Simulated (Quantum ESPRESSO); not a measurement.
# Monolayer MgWBr4O: surface electronic structure, part 3 of 7

How far below the vacuum do the levels of monolayer MgWBr4O lie, and where along the normal do they sit?

Quantum ESPRESSO 7.5; DFT, PBE, plane waves, ultrasoft GBRV pseudopotentials, scalar-relativistic.

So far. Step 2 (The crystal that the slab is cut from): The run ends at a pressure of -3.20 GPa, with forces up to 1.2 eV/Å.

**4. Self-consistent run**

The self-consistent run comes first.

scf.in reads:

```
&control
  calculation = 'scf'
  prefix = 'pes'
  outdir = './tmp'
  pseudo_dir = './pp'
  tprnfor = .true.
  tefield = .true.
  dipfield = .true.
/
&system
  ibrav = 0
  nat = 7
  ntyp = 4
  ecutwfc = 40.0
  ecutrho = 200.0
  occupations = 'smearing'
  nbnd = 41
  smearing = 'fd'
  degauss = 0.00147
  edir = 3
  emaxpos = 0.98
  eopreg = 0.04
  eamp = 0.0
/
&electrons
  conv_thr = 4.2e-08
  mixing_beta = 0.3
  electron_maxstep = 120
  mixing_mode = 'local-TF'
/
ATOMIC_SPECIES
Br 79.9040 br_pbe_v1.4.uspp.F.UPF
Mg 24.3050 mg_pbe_v1.4.uspp.F.UPF
O 15.9990 o_pbe_v1.2.uspp.F.UPF
W 183.8400 w_pbe_v1.2.uspp.F.UPF
CELL_PARAMETERS angstrom
 7.148866610 0.044389130 0.000000000
 6.100717600 3.726863130 0.000000000
 0.000000000 0.000000000 19.473059080
ATOMIC_POSITIONS crystal
Br 0.583651630 0.583651630 0.614261100
Br 0.323176120 0.323176130 0.572484670
Mg 0.147477020 0.147477020 0.529345460
O 0.987269430 0.987269420 0.506017780
W 0.474503050 0.474503040 0.497228970
Br 0.646248700 0.646248690 0.434055900
Br 0.387043100 0.387043100 0.389457260
K_POINTS automatic
8 8 1 0 0 0
```

Command:

```bash
> OMP_NUM_THREADS=1 mpirun -n 4 pw.x -nk 4 -in scf.in > scf.out
```

Output:

```text
[banner, memory and clock lines left out]
Program PWSCF v.7.5 starts

          URL

     Presently no symmetry can be used with electric field

     G-vector sticks info

     bravais-lattice index     =            0
     lattice parameter (alat)  =      13.5097  a.u.
     unit-cell volume          =    3465.5689 (a.u.)^3
     number of atoms/cell      =            7
     number of atomic types    =            4
     number of electrons       =        58.00
     number of Kohn-Sham states=           41
     kinetic-energy cutoff     =      40.0000  Ry
     charge density cutoff     =     200.0000  Ry
     scf convergence threshold =      4.2E-08
     mixing beta               =       0.3000
     number of iterations used =            8  local-TF  mixing
     Exchange-correlation= SLA  PW   PBE  PBE
                           (   1   4   3   4   0   0   0)

     celldm(1)=  13.509660  celldm(2)=   0.000000  celldm(3)=   0.000000
     celldm(4)=   0.000000  celldm(5)=   0.000000  celldm(6)=   0.000000

     crystal axes: (cart. coord. in units of alat)
               a(1) = (   0.999981   0.006209   0.000000 )
               a(2) = (   0.853366   0.521312   0.000000 )
               a(3) = (   0.000000   0.000000   2.723884 )

     reciprocal axes: (cart. coord. in units 2 pi/alat)
               b(1) = (  1.010288 -1.653799  0.000000 )
               b(2) = ( -0.012033  1.937934  0.000000 )
               b(3) = (  0.000000  0.000000  0.367123 )

     PseudoPot. # 1 for Br read from file:
     ./pp/br_pbe_v1.4.uspp.F.UPF
     Pseudo is Ultrasoft + core correction, Zval =  7.0
     Generated by new atomic code, or converted to UPF format
     Using radial grid of  879 points,  6 beta functions with:
                l(1) =   0
                l(2) =   0
                l(3) =   1
                l(4) =   1
                l(5) =   2
                l(6) =   2
     Q(r) pseudized with  8 coefficients,  rinner =    1.100   1.100   1.100
                                                       1.100   1.100

     PseudoPot. # 2 for Mg read from file:
     ./pp/mg_pbe_v1.4.uspp.F.UPF
     Pseudo is Ultrasoft, Zval = 10.0
     Generated by new atomic code, or converted to UPF format
     Using radial grid of  821 points,  7 beta functions with:
                l(1) =   0
                l(2) =   0
                l(3) =   0
                l(4) =   1
                l(5) =   1
                l(6) =   2
                l(7) =   2
     Q(r) pseudized with  8 coefficients,  rinner =    1.200   1.200   1.200
                                                       1.200   1.200

     PseudoPot. # 3 for O  read from file:
     ./pp/o_pbe_v1.2.uspp.F.UPF
     Pseudo is Ultrasoft + core correction, Zval =  6.0
     Generated by new atomic code, or converted to UPF format
     Using radial grid of  737 points,  5 beta functions with:
                l(1) =   0
                l(2) =   0
                l(3) =   1
                l(4) =   1
                l(5) =   2
     Q(r) pseudized with  8 coefficients,  rinner =    0.900   0.900   0.900
                                                       0.900   0.900

     PseudoPot. # 4 for W  read from file:
     ./pp/w_pbe_v1.2.uspp.F.UPF
     Pseudo is Ultrasoft + core correction, Zval = 14.0
     Generated by new atomic code, or converted to UPF format
     Using radial grid of  923 points,  8 beta functions with:
                l(1) =   0
                l(2) =   0
                l(3) =   0
                l(4) =   1
                l(5) =   1
                l(6) =   2
                l(7) =   2
                l(8) =   3
     Q(r) pseudized with  6 coefficients,  rinner =    1.350   1.350   1.350
                                                       1.350   1.350   1.350
                                                       1.350

     atomic species   valence    mass     pseudopotential
     Br                7.00    79.90400     Br( 1.00)
     Mg               10.00    24.30500     Mg( 1.00)
     O                 6.00    15.99900     O ( 1.00)
     W                14.00   183.84000     W ( 1.00)

     No symmetry found

   Cartesian axes

     site n.     atom                  positions (alat units)
         1        Br     tau(   1) = (   1.0817089   0.3078887   1.6731760  )
         2        Br     tau(   2) = (   0.5989574   0.1704823   1.5593819  )
         3        Mg     tau(   3) = (   0.2733261   0.0777973   1.4418757  )
         4        O      tau(   4) = (   1.8297526   0.5208057   1.3783338  )
         5        W      tau(   5) = (   0.8794187   0.2503105   1.3543941  )
         6        Br     tau(   6) = (   1.1977229   0.3409100   1.1823179  )
         7        Br     tau(   7) = (   0.7173251   0.2041735   1.0608364  )

     number of k points=    34  Fermi-Dirac smearing, width (Ry)=  0.0015
                       cart. coord. in units 2pi/alat
        k(    1) = (   0.0000000   0.0000000   0.0000000), wk =   0.0312500
        k(    2) = (  -0.0015041   0.2422418   0.0000000), wk =   0.0625000
        k(    3) = (  -0.0030083   0.4844835   0.0000000), wk =   0.0625000
        k(    4) = (  -0.0045124   0.7267253   0.0000000), wk =   0.0625000
        k(    5) = (   0.0060166  -0.9689670   0.0000000), wk =   0.0312500
        k(    6) = (   0.1262860  -0.2067249   0.0000000), wk =   0.0625000
        k(    7) = (   0.1247819   0.0355169   0.0000000), wk =   0.0625000
        k(    8) = (   0.1232777   0.2777586   0.0000000), wk =   0.0625000
        k(    9) = (   0.1217736   0.5200004   0.0000000), wk =   0.0625000
        k(   10) = (   0.1323026  -1.1756919   0.0000000), wk =   0.0625000
        k(   11) = (   0.1307984  -0.9334502   0.0000000), wk =   0.0625000
        k(   12) = (   0.1292943  -0.6912084   0.0000000), wk =   0.0625000
        k(   13) = (   0.1277902  -0.4489666   0.0000000), wk =   0.0625000
        k(   14) = (   0.2525720  -0.4134498   0.0000000), wk =   0.0625000
        k(   15) = (   0.2510679  -0.1712080   0.0000000), wk =   0.0625000
        k(   16) = (   0.2495638   0.0710338   0.0000000), wk =   0.0625000
[...]
k(   27) = (   0.3833705  -1.3468999   0.0000000), wk =   0.0625000
        k(   28) = (   0.3818663  -1.1046582   0.0000000), wk =   0.0625000
        k(   29) = (   0.3803622  -0.8624164   0.0000000), wk =   0.0625000
        k(   30) = (  -0.5051441   0.8268995   0.0000000), wk =   0.0312500
        k(   31) = (  -0.5066482   1.0691413   0.0000000), wk =   0.0625000
[...]
Adding external electric field

     Computed dipole along edir(3) :
        Dipole                0.0727 Ry au,          0.1848 Debye
        Dipole field          0.0003 Ry au,

        Potential amp.       -0.0186 Ry
        Total length         35.3268 bohr

     total energy              =    -504.54739628 Ry
     estimated scf accuracy    <       0.00000015 Ry

     iteration # 17     ecut=    40.00 Ry     beta= 0.30
     Davidson diagonalization with overlap
     ethr =  2.54E-10,  avg # of iterations =  1.0

     negative rho (up, down):  6.712E-02 0.000E+00

     Adding external electric field

     Computed dipole along edir(3) :
        Dipole                0.0731 Ry au,          0.1858 Debye
        Dipole field          0.0003 Ry au,

        Potential amp.       -0.0187 Ry
        Total length         35.3268 bohr

     total energy              =    -504.54739628 Ry
     estimated scf accuracy    <       0.00000005 Ry

     iteration # 18     ecut=    40.00 Ry     beta= 0.30
     Davidson diagonalization with overlap
     ethr =  8.21E-11,  avg # of iterations =  2.0

     negative rho (up, down):  6.711E-02 0.000E+00

     Adding external electric field

     Computed dipole along edir(3) :
        Dipole                0.0734 Ry au,          0.1866 Debye
        Dipole field          0.0003 Ry au,

        Potential amp.       -0.0188 Ry
        Total length         35.3268 bohr

     End of self-consistent calculation

          k = 0.0000 0.0000 0.0000 ( 14815 PWs)   bands (ev):

   -77.9839 -76.4871 -44.7568 -44.7567 -44.7396 -41.0958 -40.6580 -40.4118
   -21.8377 -17.3799 -17.0575 -16.6607 -16.4403  -7.7163  -7.1709  -6.9392
    -6.6345  -6.2877  -5.8234  -5.2430  -4.7977  -4.6734  -4.5085  -4.3704
    -4.1095  -3.7650  -3.7236  -3.5944  -1.3683  -1.2690  -0.7205   1.0625
     1.4883   1.8886   2.8880   3.1555   3.6562   3.8921   4.1318   4.4628
     4.7536

          k =-0.0015 0.2422 0.0000 ( 14841 PWs)   bands (ev):

   -77.9839 -76.4871 -44.7570 -44.7567 -44.7396 -41.1081 -40.6575 -40.4113
   -21.6770 -17.3457 -17.0308 -16.6449 -16.4192  -7.9789  -7.3632  -7.1321
    -6.6629  -6.2345  -5.8583  -5.4737  -4.9791  -4.7678  -4.5604  -4.4179
    -4.1433  -3.8939  -3.7815  -3.6560  -1.2913  -1.0862  -0.8349   1.1364
     1.6628   2.2652   3.1550   3.3222   3.9479   4.1682   4.4246   4.5681
     5.0544

          k =-0.0030 0.4845 0.0000 ( 14807 PWs)   bands (ev):

   -77.9839 -76.4871 -44.7578 -44.7566 -44.7395 -41.1376 -40.6559 -40.4097
   -21.2603 -17.2615 -16.9647 -16.6081 -16.3671  -8.8889  -7.7003  -7.2107
    -6.8494  -6.4632  -5.9584  -5.6043  -5.3780  -5.0302  -4.8734  -4.4865
    -4.3479  -4.1069  -3.8692  -3.7223  -1.1913  -0.5895  -0.3043   1.1702
     1.9771   2.7603   3.4974   3.7259   4.0790   4.6498   4.8277   4.9069
     5.2721

          k =-0.0045 0.7267 0.0000 ( 14806 PWs)   bands (ev):

   -77.9839 -76.4870 -44.7586 -44.7565 -44.7395 -41.1669 -40.6544 -40.4081
[...]
5.4073

          k = 0.0060-0.9690 0.0000 ( 14824 PWs)   bands (ev):

[...]
5.6393

          k = 0.1263-0.2067 0.0000 ( 14841 PWs)   bands (ev):

[...]
5.0543

          k = 0.1248 0.0355 0.0000 ( 14828 PWs)   bands (ev):

[...]
4.8260

          k = 0.1233 0.2778 0.0000 ( 14825 PWs)   bands (ev):

[...]
4.9551

          k = 0.1218 0.5200 0.0000 ( 14785 PWs)   bands (ev):

[...]
5.1803

          k = 0.1323-1.1757 0.0000 ( 14788 PWs)   bands (ev):

[...]
5.4515

          k = 0.1308-0.9335 0.0000 ( 14801 PWs)   bands (ev):

[...]
5.6573

          k = 0.1293-0.6912 0.0000 ( 14828 PWs)   bands (ev):

[...]
5.3517

          k = 0.1278-0.4490 0.0000 ( 14831 PWs)   bands (ev):

[...]
5.2979

          k = 0.2526-0.4134 0.0000 ( 14807 PWs)   bands (ev):

[...]
5.2720

          k = 0.2511-0.1712 0.0000 ( 14825 PWs)   bands (ev):

[...]
4.9551

          k = 0.2496 0.0710 0.0000 ( 14830 PWs)   bands (ev):

[...]
k = 0.2481 0.3133 0.0000 ( 14812 PWs)   bands (ev):

[...]
k = 0.2586-1.3824 0.0000 ( 14778 PWs)   bands (ev):

[...]
k = 0.2571-1.1402 0.0000 ( 14771 PWs)   bands (ev):

[...]
k = 0.2556-0.8979 0.0000 ( 14795 PWs)   bands (ev):

[...]
k = 0.2541-0.6557 0.0000 ( 14828 PWs)   bands (ev):

[...]
k = 0.3789-0.6202 0.0000 ( 14806 PWs)   bands (ev):

[...]
k = 0.3774-0.3779 0.0000 ( 14785 PWs)   bands (ev):

[...]
k = 0.3758-0.1357 0.0000 ( 14812 PWs)   bands (ev):

[...]
k = 0.3743 0.1066 0.0000 ( 14782 PWs)   bands (ev):

[...]
k = 0.3849-1.5891 0.0000 ( 14802 PWs)   bands (ev):

[...]
k = 0.3834-1.3469 0.0000 ( 14788 PWs)   bands (ev):

[...]
4.9802

          k = 0.3819-1.1047 0.0000 ( 14771 PWs)   bands (ev):

[...]
5.3791

          k = 0.3804-0.8624 0.0000 ( 14801 PWs)   bands (ev):

[...]
5.6573

          k =-0.5051 0.8269 0.0000 ( 14824 PWs)   bands (ev):

[...]
5.6393

          k =-0.5066 1.0691 0.0000 ( 14788 PWs)   bands (ev):

[...]
5.4515

          k =-0.5082 1.3114 0.0000 ( 14778 PWs)   bands (ev):

[...]
5.0611

          k =-0.5097 1.5536 0.0000 ( 14802 PWs)   bands (ev):

[...]
-6.5772  -6.2050  -5.8641  -5.5464  -5.1051  -4.7346  -4.6762  -4.6267
    -4.3570  -3.8742  -3.7878  -3.6748  -1.2256  -0.9641  -0.8255   0.8981
     1.9216   2.7253   3.4754   3.7072   3.8914   4.1155   4.2846   4.3882
     4.5436

          k =-0.4991-0.1421 0.0000 ( 14766 PWs)   bands (ev):

   -77.9839 -76.4871 -44.7568 -44.7567 -44.7396 -41.0956 -40.6579 -40.4116
   -21.8370 -17.3165 -17.0571 -16.7432 -16.4436  -7.7130  -6.9407  -6.7018
    -6.6531  -6.2189  -5.8159  -5.4405  -5.0175  -4.6674  -4.6186  -4.3917
    -4.3109  -3.8419  -3.8224  -3.5466  -1.3478  -1.0818  -0.7020   0.8420
     1.6445   2.4670   3.1942   3.5130   3.7660   3.9166   4.0005   4.1272
     4.4216

     the Fermi energy is    -1.0781 ev

!    total energy              =    -504.54739628 Ry
     estimated scf accuracy    <       0.00000002 Ry
     smearing contrib. (-TS)   =      -0.00101340 Ry
     internal energy E=F+TS    =    -504.54638287 Ry

     The total energy is F=E-TS. E is the sum of the following terms:
     one-electron contribution =   -1810.13264832 Ry
     hartree contribution      =     904.66812145 Ry
     xc contribution           =    -169.97695791 Ry
     ewald contribution        =     570.89508237 Ry
     electric field correction =       0.00001954 Ry

     convergence has been achieved in  18 iterations

     negative rho (up, down):  6.711E-02 0.000E+00

     Forces acting on atoms (cartesian axes, Ry/au):

     atom    1 type  1   force =     0.00152705    0.00043464    0.00651138
     atom    2 type  1   force =    -0.00506777   -0.00144245    0.00898696
     atom    3 type  2   force =     0.00494100    0.00140638   -0.00180466
     atom    4 type  3   force =     0.00624091    0.00177637    0.00679185
     atom    5 type  4   force =    -0.00430151   -0.00122435   -0.00394803
     atom    6 type  1   force =     0.00164489    0.00046818   -0.00734744
     atom    7 type  1   force =    -0.00498456   -0.00141877   -0.00919006

     Total force =     0.021798     Total SCF correction =     0.000418

     XML data file, charge density, pseudopotentials, collected wavefunctions

                                        0.00s GPU  (     731 calls)
```

Wall time 10 min (4 MPI ranks of Intel Xeon Platinum 8375C at 2.90GHz (Ice Lake), shared host).

This step gave:

```yaml
free_energy: -6864.7170 eV
fermi_energy: -1.078 eV
```

**5. Planar potential and vacuum level**

pp.x writes the bare plus Hartree potential and average.x takes its planar mean, whose flat part in the vacuum is the vacuum level.

pp.in reads:

```
&inputpp
  prefix = 'pes'
  outdir = './tmp'
  filplot = 'v.dat'
  plot_num = 11
/
```

average.in reads:

```
1
v.dat
1.0
400
3
3.779
```

Command:

```bash
> OMP_NUM_THREADS=1 pp.x -in pp.in > pp.out
> OMP_NUM_THREADS=1 average.x < average.in > average.out
```

Output:

```text
[banner, memory and clock lines left out]
Program POST-PROC v.7.5 starts

          URL

     ./tmp/pes.save/

     IMPORTANT: XC functional enforced from input :
     Exchange-correlation= PBE
                           (   1   4   3   4   0   0   0)
     Any further DFT definition will be discarded
     Please, verify this is what you really want

     G-vector sticks info

     negative rho (up, down):  6.711E-02 0.000E+00

     Adding external electric field

     Computed dipole along edir(3) :
        Dipole                0.0734 Ry au,          0.1866 Debye
        Dipole field          0.0003 Ry au,

        Potential amp.       -0.0188 Ry
        Total length         35.3268 bohr

     Calling punch_plot, plot_num =  11

     Adding external electric field

     Computed dipole along edir(3) :
        Dipole                0.0734 Ry au,          0.1866 Debye
        Dipole field          0.0003 Ry au,

        Potential amp.       -0.0188 Ry
        Total length         35.3268 bohr

     Writing data to file  v.dat
     Message from routine chdens:
     namelist plot not found or invalid, exiting
```

The job ended after 8.7 s (1 MPI rank).

This step gave:

| Property | Result |
| --- | --- |
| work function, upper face | 4.590 eV |
| work function, lower face | 4.856 eV |

The planar mean, electrostatic potential oscillates, so the rows of the table below give means over windows of 0.97 Å about each position, cut where the curve ends. Its maxima inside the range that stand out by 2 % of the span (Å: eV): 7.50: 4.96, 8.47: 3.66, 11.15: 2.32, 12.02: 4.41. Its minima: 7.06: 1.95, 8.03: 0.0658, 9.98: -8.55, 11.54: -0.130, 12.51: 1.60.

From the Fermi level. Table of planar mean, electrostatic potential by z; means over each step:

```
z (Å)  planar mean, electrostatic potential (eV)
 0.48                                       4.83
 1.46                                       4.86
 2.43                                       4.86
 3.40                                       4.86
 4.37                                       4.86
 5.34                                       4.83
 6.31                                       4.32
 7.28                                       3.40
 8.25                                       1.93
 9.21                                      -3.56
10.19                                      -7.31
11.16                                      0.304
12.12                                       2.76
13.10                                       3.73
14.07                                       4.55
15.04                                       4.59
16.01                                       4.59
16.98                                       4.59
17.95                                       4.59
18.92                                       4.61
```

(Continued in part 4 of 7.)

[Logs are printed without paths, hosts, clocks, repeated set-up lines and the standing remarks that a program may print on its own settings, such as how far it seeks lower states.]

[Hosts, paths, dates, database ids (printed as entryN), source tags and the programs' standing remarks are cut or masked in the printed files.]

[Maps of the electrostatic potential energy from the unnamed code leave out the sawtooth potential of an applied field or a dipole correction, so their vacuum need not be flat; work functions include it.]
